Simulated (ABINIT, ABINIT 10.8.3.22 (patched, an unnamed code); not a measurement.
**LiHF2 (R-3m): changed settings of a GW run in ABINIT**

A base run on LiHF2 (R-3m), then changed inputs.

Method: LDA and many-body steps on it, plane waves, in ABINIT 10.8.3.22 (patched build).

## 1. Set-up

The structure is trigonal, space group R-3m (No. 166). The conventional cell has a = 2.934 Å, b = 2.934 Å, c = 13.100 Å, α = 90.00°, β = 90.00°, γ = 120.00°. Nearest to Li lie 6 F at 1.99 Å. Nearest to H lie 2 F at 1.14 Å. Nearest to F lie 1 H at 1.14 Å and 3 Li at 1.99 Å. Farther neighbours and most contacts between anions are not listed.

The cell and positions are those that the Materials Project relaxed with its own functionals (PBE, PBE+U or r2SCAN), kept fixed.

## 2. Screening, 4×4×4 mesh, 30 bands, screening to 114.3 eV

This step: ABINIT 10.8.3.22 (patched build); RPA screening on LDA, plane waves, norm-conserving pseudopotentials.

The RPA dielectric matrix is built and inverted for each q.

Contents of run.abi:

```
acell 3*1.0 Angstrom
rprim 
  1.466983587415 0.846963369091 4.366688724100
  -1.466983587415 0.846963369091 4.366688724100
  0.000000000000 -1.693926738182 4.366688724100
ntypat 3
znucl 3 1 9
natom 4
typat 1 2 3 3
xred 
  0.000000000000 0.000000000000 0.000000000000
  0.500000000000 0.500000000000 0.500000000000
  0.413301880000 0.413301880000 0.413301880000
  0.586698120000 0.586698120000 0.586698120000
pp_dirpath "pseudos"
pseudos "Li.upf, H.upf, F.upf"
ecut 36
ngkpt 4 4 4
nshiftk 1
shiftk 0 0 0
kptopt 1
chksymbreak 0
istwfk *1
occopt 1
irdwfk 1
optdriver 3
nband 30
ecuteps 4.2
inclvkb 2
awtr 1
symchi 1
indata_prefix "in"
outdata_prefix "out"
tmpdata_prefix "tmp"
```

On the command line:

```
> abinit run.abi > log
```

What it wrote:

```text
.Version 10.8.3.22 of ABINIT. v10.8.2 released Aug 2026.

 Symmetries : space group R-3 m (#166); Bravais hR (rhombohedral)
[... echo of the input left out ...]
== DATASET  1 ==================================================================
-   mpi_nproc: 1, omp_nthreads: -1 (-1 if OMP is not activated)

--- !DatasetInfo
iteration_state: {dtset: 1, }
dimensions: {natom: 4, nkpt: 13, mband: 30, nsppol: 1, nspinor: 1, nspden: 1, mpw: 2290, }
cutoff_energies: {ecut:  36.0, pawecutdg:  -1.0, }
electrons: {nelect:   1.80000000E+01, charge:   0.00000000E+00, occopt:   1.00000000E+00, tsmear:   1.00000000E-02, }

 SCREENING: Calculation of the susceptibility and dielectric matrices

 Based on a program developped by R.W. Godby, V. Olevano, G. Onida, and L. Reining.
 Incorporated in ABINIT by V. Olevano, G.-M. Rignanese, and M. Torrent.
.Using double precision arithmetic ; gwpc =  8

[... cell and pseudopotentials left out ...]
--------------------------------------------------------------------------------

 ==== K-mesh for the wavefunctions ====
 Number of points in the irreducible wedge :    13
[... list of points left out ...]
 Together with 12 symmetry operations and time-reversal symmetry
 yields    64 points in the full Brillouin Zone.

 ==== Q-mesh for the screening function ====
 Number of points in the irreducible wedge :    13
[... list of points left out ...]
 Together with 12 symmetry operations and time-reversal symmetry
 yields    64 points in the full Brillouin Zone.

 setmesh: FFT mesh size selected  =    32x   32x   32
          total number of points  =        32768

 vcoul_init : cutoff-mode = AUXILIARY_FUNCTION
 q-points for optical limit:   1
     1)      0.000010    0.000020    0.000030

- screening: taking advantage of time-reversal symmetry
- Maximum band index for partially occupied states nbvw = 9
- Remaining bands to be divided among processors   nbcw = 21
- Number of bands treated by each node ~21

 Number of electrons calculated from density =   18.0000; Expected =   18.0000
 average of density, n =  0.081937
 r_s =    1.4283
 omega_plasma =   27.6119 [eV]

 calculating chi0 at frequencies [eV] :
  1    0.000000E+00    0.000000E+00
  2    0.000000E+00    2.761194E+01

--------------------------------------------------------------------------------
  q-point number  1        q = ( 0.000000, 0.000000, 0.000000) [r.l.u.]
--------------------------------------------------------------------------------
[... chi0 elements left out ...]
 For q-point:  0.000010 0.000020 0.000030
  dielectric constant =   1.8940
  dielectric constant without local fields =   1.9718

  Average fulfillment of the sum rule on Im[epsilon] for q-point    1 :     30.91  [%]
[... wings left out ...]
  q-point number  2        q = ( 0.250000, 0.000000, 0.000000) [r.l.u.]
--------------------------------------------------------------------------------
[... chi0 elements left out ...]
  Average fulfillment of the sum rule on Im[epsilon] for q-point    2 :     43.19  [%]

 [... 11 further q-points ...]
```

Run time: 42 s. Hardware: 1 MPI rank of Arm Neoverse V1, shared host; peak memory 0.28 GiB.

This step gave:

* ε∞ with local fields, on this mesh, along the program's q direction: 1.894
* the same without local fields: 1.972
* plasma frequency: 27.61 eV
* plane waves in the screening matrix: 97

Local fields lower ε∞ by 4 %.

## 3. Base

The self-energy is evaluated for the states that the input lists, and the levels follow from it, in one-shot runs by the linearised quasiparticle equation.

This step: G0W0 on LDA, plane waves, norm-conserving pseudopotentials.

run.abi, as its differences from that of step 2:

```diff
@@ -25,8 +25,17 @@
 irdwfk 1
-optdriver 3
+optdriver 4
 nband 30
+gwcalctyp 0
+ecutsigx 36
+symsigma 1
+nkptgw 2
+kptgw 
+  0.5000000000 0.5000000000 0.5000000000
+  0.0000000000 0.0000000000 0.0000000000
+bdgw 
+  8 11
+  8 11
 ecuteps 4.2
-inclvkb 2
-awtr 1
-symchi 1
+irdscr 1
+ppmodel 1
 indata_prefix "in"
```

On the command line:

```
> abinit run.abi > log
```

What it wrote:

```text
.Version 10.8.3.22 of ABINIT. v10.8.2 released Aug 2026.

 Symmetries : space group R-3 m (#166); Bravais hR (rhombohedral)
[... echo of the input left out ...]
== DATASET  1 ==================================================================
-   mpi_nproc: 1, omp_nthreads: -1 (-1 if OMP is not activated)

--- !DatasetInfo
iteration_state: {dtset: 1, }
dimensions: {natom: 4, nkpt: 13, mband: 30, nsppol: 1, nspinor: 1, nspden: 1, mpw: 2290, }
cutoff_energies: {ecut:  36.0, pawecutdg:  -1.0, }
electrons: {nelect:   1.80000000E+01, charge:   0.00000000E+00, occopt:   1.00000000E+00, tsmear:   1.00000000E-02, }

 SIGMA: Calculation of the GW corrections

 Based on a program developped by R.W. Godby, V. Olevano, G. Onida, and L. Reining.
 Incorporated in ABINIT by V. Olevano, G.-M. Rignanese, and M. Torrent.
.Using double precision arithmetic ; gwpc =  8

[... cell and pseudopotentials left out ...]
--------------------------------------------------------------------------------

 ==== K-mesh for the wavefunctions ====
 Number of points in the irreducible wedge :    13
[... list of points left out ...]
 Together with 12 symmetry operations and time-reversal symmetry
 yields    64 points in the full Brillouin Zone.

 ==== Q-mesh for screening function ====
 Number of points in the irreducible wedge :    13
[... list of points left out ...]
 Together with 12 symmetry operations and time-reversal symmetry
 yields    64 points in the full Brillouin Zone.

 vcoul_init : cutoff-mode = AUXILIARY_FUNCTION
 q-points for optical limit:   1
     1)      0.000010    0.000020    0.000030
 setmesh: FFT mesh size selected  =    48x   48x   48
          total number of points  =       110592

 Number of electrons calculated from density =   18.0000; Expected =   18.0000
 average of density, n =  0.081937
 r_s =    1.4283
 omega_plasma =   27.6119 [eV]

 === KS Band Gaps ===
  >>>> For spin  1
   Minimum direct gap =   8.3056 [eV], located at k-point      :   0.0000  0.0000  0.0000
   Fundamental gap    =   8.1022 [eV], Top of valence bands at :   0.5000  0.5000  0.5000
                                       Bottom of conduction at :   0.0000  0.0000  0.0000
 SIGMA fundamental parameters:
 PLASMON POLE MODEL  1
 number of plane-waves for SigmaX                 2267
 number of plane-waves for SigmaC and W             97
 number of plane-waves for wavefunctions          2267
 number of bands                                    30
 number of independent spin polarizations            1
 number of spinorial components                      1
 number of k-points in IBZ                          13
 number of q-points in IBZ                          13
 number of symmetry operations                      12
 number of k-points in BZ                           64
 number of q-points in BZ                           64
 number of frequencies for dSigma/dE                 9
 frequency step for dSigma/dE [eV]                0.25
 number of omega for Sigma on real axis              0
 max omega for Sigma on real axis  [eV]           0.00
 zcut for avoiding poles [eV]                     0.10

 EPSILON^-1 parameters (SCR file):
 dimension of the eps^-1 matrix on file             97
 dimension of the eps^-1 matrix used                97
 number of plane-waves for wavefunctions          2267
 number of bands                                    30
 number of q-points in IBZ                          13
 number of frequencies                               2
 number of real frequencies                          1
 number of imag frequencies                          1

 matrix elements of self-energy operator (all in [eV])

 Perturbative Calculation

--- !SelfEnergy_ee
iteration_state: {dtset: 1, }
kpoint     : [   0.500,    0.500,    0.500, ]
spin       : 1
KS_gap     :    8.980
QP_gap     :   13.986
Delta_QP_KS:    5.006
data: !SigmaeeData |
     Band     E0 <VxcDFT>   SigX SigC(E0)      Z dSigC/dE  Sig(E)    E-E0       E
        8  -2.764 -22.870 -31.005   5.028   0.831  -0.203 -25.452  -2.582  -5.346
        9  -2.764 -22.870 -31.005   5.028   0.831  -0.203 -25.452  -2.582  -5.346
       10   6.216 -10.500  -5.353  -2.452   0.899  -0.112  -8.076   2.424   8.640
       11   9.482 -12.487  -6.738  -2.661   0.890  -0.123  -9.737   2.750  12.232

--- !SelfEnergy_ee
iteration_state: {dtset: 1, }
kpoint     : [   0.000,    0.000,    0.000, ]
spin       : 1
KS_gap     :    8.306
QP_gap     :   13.232
Delta_QP_KS:    4.926
data: !SigmaeeData |
     Band     E0 <VxcDFT>   SigX SigC(E0)      Z dSigC/dE  Sig(E)    E-E0       E
        8  -2.967 -22.668 -30.855   5.027   0.831  -0.204 -25.293  -2.625  -5.593
        9  -2.967 -22.668 -30.855   5.027   0.831  -0.204 -25.293  -2.625  -5.593
       10   5.338 -11.080  -6.071  -2.452   0.900  -0.112  -8.780   2.301   7.639
       11  10.038  -9.600  -3.792  -2.762   0.902  -0.109  -6.853   2.747  12.785

== END DATASET(S) ==============================================================
================================================================================

 -outvars: echo values of variables after computation  --------
           etotal      0.0000000000E+00
            nband          30
             nkpt          13
          spgroup         166
 [... the other variables as echoed above ...]

 Calculation completed.
```

Elapsed: 6 s, on 1 MPI rank; peak memory 0.32 GiB.

Numbers from this step:

- G0W0 gap on the points computed: 12.98 eV
- starting gap on the mesh: 8.102 eV
- k of the valence top: 0.5, 0.5, 0.5
- k of the conduction bottom: 0, 0, 0
- Z at the valence top: 0.831
- Z at the conduction bottom: 0.9
- least direct G0W0 gap on the computed points: 13.23 eV

The gap on the mesh goes from 8.10 eV to 12.98 eV, a correction of +4.88 eV.

## 4. Fewer bands in the self-energy

run.abi, as its differences from that of step 3:

```diff
@@ -26,3 +26,3 @@
 optdriver 4
-nband 30
+nband 15
 gwcalctyp 0
```

On the command line:

```
> abinit run.abi > log
```

What it wrote:

```text
.Version 10.8.3.22 of ABINIT. v10.8.2 released Aug 2026.

 Symmetries : space group R-3 m (#166); Bravais hR (rhombohedral)
[... echo of the input left out ...]
== DATASET  1 ==================================================================
-   mpi_nproc: 1, omp_nthreads: -1 (-1 if OMP is not activated)

--- !DatasetInfo
iteration_state: {dtset: 1, }
dimensions: {natom: 4, nkpt: 13, mband: 15, nsppol: 1, nspinor: 1, nspden: 1, mpw: 2290, }
cutoff_energies: {ecut:  36.0, pawecutdg:  -1.0, }
electrons: {nelect:   1.80000000E+01, charge:   0.00000000E+00, occopt:   1.00000000E+00, tsmear:   1.00000000E-02, }

 SIGMA: Calculation of the GW corrections

 Based on a program developped by R.W. Godby, V. Olevano, G. Onida, and L. Reining.
 Incorporated in ABINIT by V. Olevano, G.-M. Rignanese, and M. Torrent.
.Using double precision arithmetic ; gwpc =  8

[... cell and pseudopotentials left out ...]
--------------------------------------------------------------------------------

 ==== K-mesh for the wavefunctions ====
 Number of points in the irreducible wedge :    13
[... list of points left out ...]
 Together with 12 symmetry operations and time-reversal symmetry
 yields    64 points in the full Brillouin Zone.

 ==== Q-mesh for screening function ====
 Number of points in the irreducible wedge :    13
[... list of points left out ...]
 Together with 12 symmetry operations and time-reversal symmetry
 yields    64 points in the full Brillouin Zone.

 vcoul_init : cutoff-mode = AUXILIARY_FUNCTION
 q-points for optical limit:   1
     1)      0.000010    0.000020    0.000030
 setmesh: FFT mesh size selected  =    48x   48x   48
          total number of points  =       110592

 Number of electrons calculated from density =   18.0000; Expected =   18.0000
[...]
number of omega for Sigma on real axis              0
 max omega for Sigma on real axis  [eV]           0.00
 zcut for avoiding poles [eV]                     0.10

 EPSILON^-1 parameters (SCR file):
 dimension of the eps^-1 matrix on file             97
 dimension of the eps^-1 matrix used                97
 number of plane-waves for wavefunctions          2267
 number of bands                                    30
 number of q-points in IBZ                          13
 number of frequencies                               2
 number of real frequencies                          1
 number of imag frequencies                          1

 matrix elements of self-energy operator (all in [eV])

 Perturbative Calculation

--- !SelfEnergy_ee
iteration_state: {dtset: 1, }
kpoint     : [   0.500,    0.500,    0.500, ]
spin       : 1
KS_gap     :    8.980
QP_gap     :   14.027
Delta_QP_KS:    5.047
data: !SigmaeeData |
     Band     E0 <VxcDFT>   SigX SigC(E0)      Z dSigC/dE  Sig(E)    E-E0       E
        8  -2.764 -22.870 -31.005   5.367   0.835  -0.198 -25.180  -2.310  -5.074
        9  -2.764 -22.870 -31.005   5.367   0.835  -0.198 -25.180  -2.310  -5.074
       10   6.216 -10.500  -5.353  -2.123   0.905  -0.105  -7.764   2.736   8.953
[...]
--- !SelfEnergy_ee
iteration_state: {dtset: 1, }
kpoint     : [   0.000,    0.000,    0.000, ]
spin       : 1
KS_gap     :    8.306
QP_gap     :   13.241
Delta_QP_KS:    4.935
data: !SigmaeeData |
     Band     E0 <VxcDFT>   SigX SigC(E0)      Z dSigC/dE  Sig(E)    E-E0       E
[...]
10   5.338 -11.080  -6.071  -2.153   0.904  -0.106  -8.497   2.584   7.922
       11  10.038  -9.600  -3.792  -2.203   0.912  -0.097  -6.312   3.287  13.326

== END DATASET(S) ==============================================================
================================================================================

 -outvars: echo values of variables after computation  --------
           etotal      0.0000000000E+00
            nband          15
             nkpt          13
          spgroup         166
 [... the other variables as echoed above ...]

 Calculation completed.
```

It took 4.7 s on 1 MPI rank; peak memory 0.32 GiB.

Numbers from this step:

| Quantity | Value |
| --- | --- |
| G0W0 gap on the points computed | 13.00 eV |
| starting gap on the mesh | 8.102 eV |
| k of the valence top | 0.5, 0.5, 0.5 |
| k of the conduction bottom | 0, 0, 0 |
| Z at the valence top | 0.835 |
| Z at the conduction bottom | 0.904 |
| least direct G0W0 gap on the computed points | 13.24 eV |

## 5. Contour deformation on a plasmon-pole file

run.abi, as its differences from that of step 4:

```diff
@@ -26,4 +26,4 @@
 optdriver 4
-nband 15
-gwcalctyp 0
+nband 30
+gwcalctyp 2
 ecutsigx 36
@@ -39,3 +39,2 @@
 irdscr 1
-ppmodel 1
 indata_prefix "in"
```

On the command line:

```
> abinit run.abi > log
```

What it wrote:

```text
.Version 10.8.3.22 of ABINIT. v10.8.2 released Aug 2026.

 Symmetries : space group R-3 m (#166); Bravais hR (rhombohedral)
================================================================================
 Values of the parameters that define the memory need of the present run
     intxc =       0    ionmov =       0      iscf =       7    lmnmax =       5
     lnmax =       5     mgfft =      48  mpssoang =       3    mqgrid =    3001
     natom =       4  nloc_mem =       1    nspden =       1   nspinor =       1
    nsppol =       1      nsym =      12    n1xccc =    2501    ntypat =       3
    occopt =       1   xclevel =       1
-    mband =          30        mffmem =           1         mkmem =          13
       mpw =        2290          nfft =      110592          nkpt =          13
================================================================================
  Rough estimation (10% accuracy) of disk space for files :
================================================================================

--------------------------------------------------------------------------------
------------- Echo of variables that govern the present computation ------------
--------------------------------------------------------------------------------
 -outvars: echo values of preprocessed input variables --------
            acell      1.8897261259E+00  1.8897261259E+00  1.8897261259E+00 Bohr

             bdgw           8      11       8      11
      chksymbreak           0
             ecut      3.60000000E+01 Hartree
          ecuteps      4.20000000E+00 Hartree
         ecutsigx      3.60000000E+01 Hartree
          ecutwfn      3.60000000E+01 Hartree
-          fftalg         112
        gwcalctyp           2
           irdscr           1
[...]
1)      0.000010    0.000020    0.000030
 setmesh: FFT mesh size selected  =    48x   48x   48
          total number of points  =       110592

 Number of electrons calculated from density =   18.0000; Expected =   18.0000
 average of density, n =  0.081937
 r_s =    1.4283
 omega_plasma =   27.6119 [eV]

 === KS Band Gaps ===
  >>>> For spin  1
   Minimum direct gap =   8.3056 [eV], located at k-point      :   0.0000  0.0000  0.0000
   Fundamental gap    =   8.1022 [eV], Top of valence bands at :   0.5000  0.5000  0.5000
                                       Bottom of conduction at :   0.0000  0.0000  0.0000
 SIGMA fundamental parameters:
 CONTOUR DEFORMATION
 number of plane-waves for SigmaX                 2267
 number of plane-waves for SigmaC and W             97
 number of plane-waves for wavefunctions          2267
 number of bands                                    30
 number of independent spin polarizations            1
 number of spinorial components                      1
 number of k-points in IBZ                          13
 number of q-points in IBZ                          13
 number of symmetry operations                      12
 number of k-points in BZ                           64
 number of q-points in BZ                           64
 number of frequencies for dSigma/dE                 9
 frequency step for dSigma/dE [eV]                0.25
 number of omega for Sigma on real axis              0
 max omega for Sigma on real axis  [eV]           0.00
 zcut for avoiding poles [eV]                     0.10

 EPSILON^-1 parameters (SCR file):
 dimension of the eps^-1 matrix on file             97
 dimension of the eps^-1 matrix used                97
 number of plane-waves for wavefunctions          2267
 number of bands                                    30
 number of q-points in IBZ                          13
 number of frequencies                               2
 number of real frequencies                          1
 number of imag frequencies                          1

 matrix elements of self-energy operator (all in [eV])

 Perturbative Calculation

--- !ERROR
message: |
    Fatal error

--- from the log ---
Fatal error
```

Wall time 3.4 s (1 MPI rank); peak memory 0.32 GiB.

The run stopped with an error after 3.4 s.

The fault put into this input: contour deformation on a plasmon-pole file.

## 6. The runs together

Times are wall times on 1 MPI rank of Arm Neoverse V1, shared host, good to a factor of about two. A run's time includes the screening step that it read.

```
                           run   mesh  bands  screening cutoff (eV)  DFT gap (eV)  gap on the mesh (eV)  direct (eV)  ε∞ used  time
                          base  4×4×4     30                  114.3         8.102                12.985       13.232     1.89  48 s
fewer bands in the self-energy  4×4×4     15                  114.3         8.102                12.996       13.241     1.89  47 s
```

## 7. What came out

```json
{"base": "12.985 eV", "fewer bands in the self-energy": "12.996 eV", "known limits": "not at the basis limit"}
```

What this shows: Fewer bands in the self-energy: +0.011 eV against base (keys changed: nband). Bands and cutoff are finite, so the gap is not at the basis limit. The miss can reach some tenths of an eV and take either sign; the mesh is an error of its own. In the G0W0 runs levels were corrected at 2 k points alone, so a gap called «on the mesh» is the least over those, and an edge elsewhere would be missed.

[Paths, hosts, dates, memory and timing lines, banners, echoed tables and standing remarks are left out of the program output.]

[Logs are printed without paths, hosts, clocks, repeated set-up lines and the standing remarks that a program may print on its own settings, such as how far it seeks lower states.]

[Runs of the session that timed out or met a known fault of the program may be left out.]

[Hosts, paths, dates, database ids (printed as entryN), source tags and the programs' standing remarks are cut or masked in the printed files.]

[G0W0 gaps are taken among the corrected bands and points alone; a level outside them can change the order at an edge.]

[Where the unnamed code stands beside ABINIT at settings called matched, ABINIT's density can come from a denser mesh and the files from another edition; pairs whose starting gaps differed by over 0.03 eV were left out, so agreement reads better than it is.]
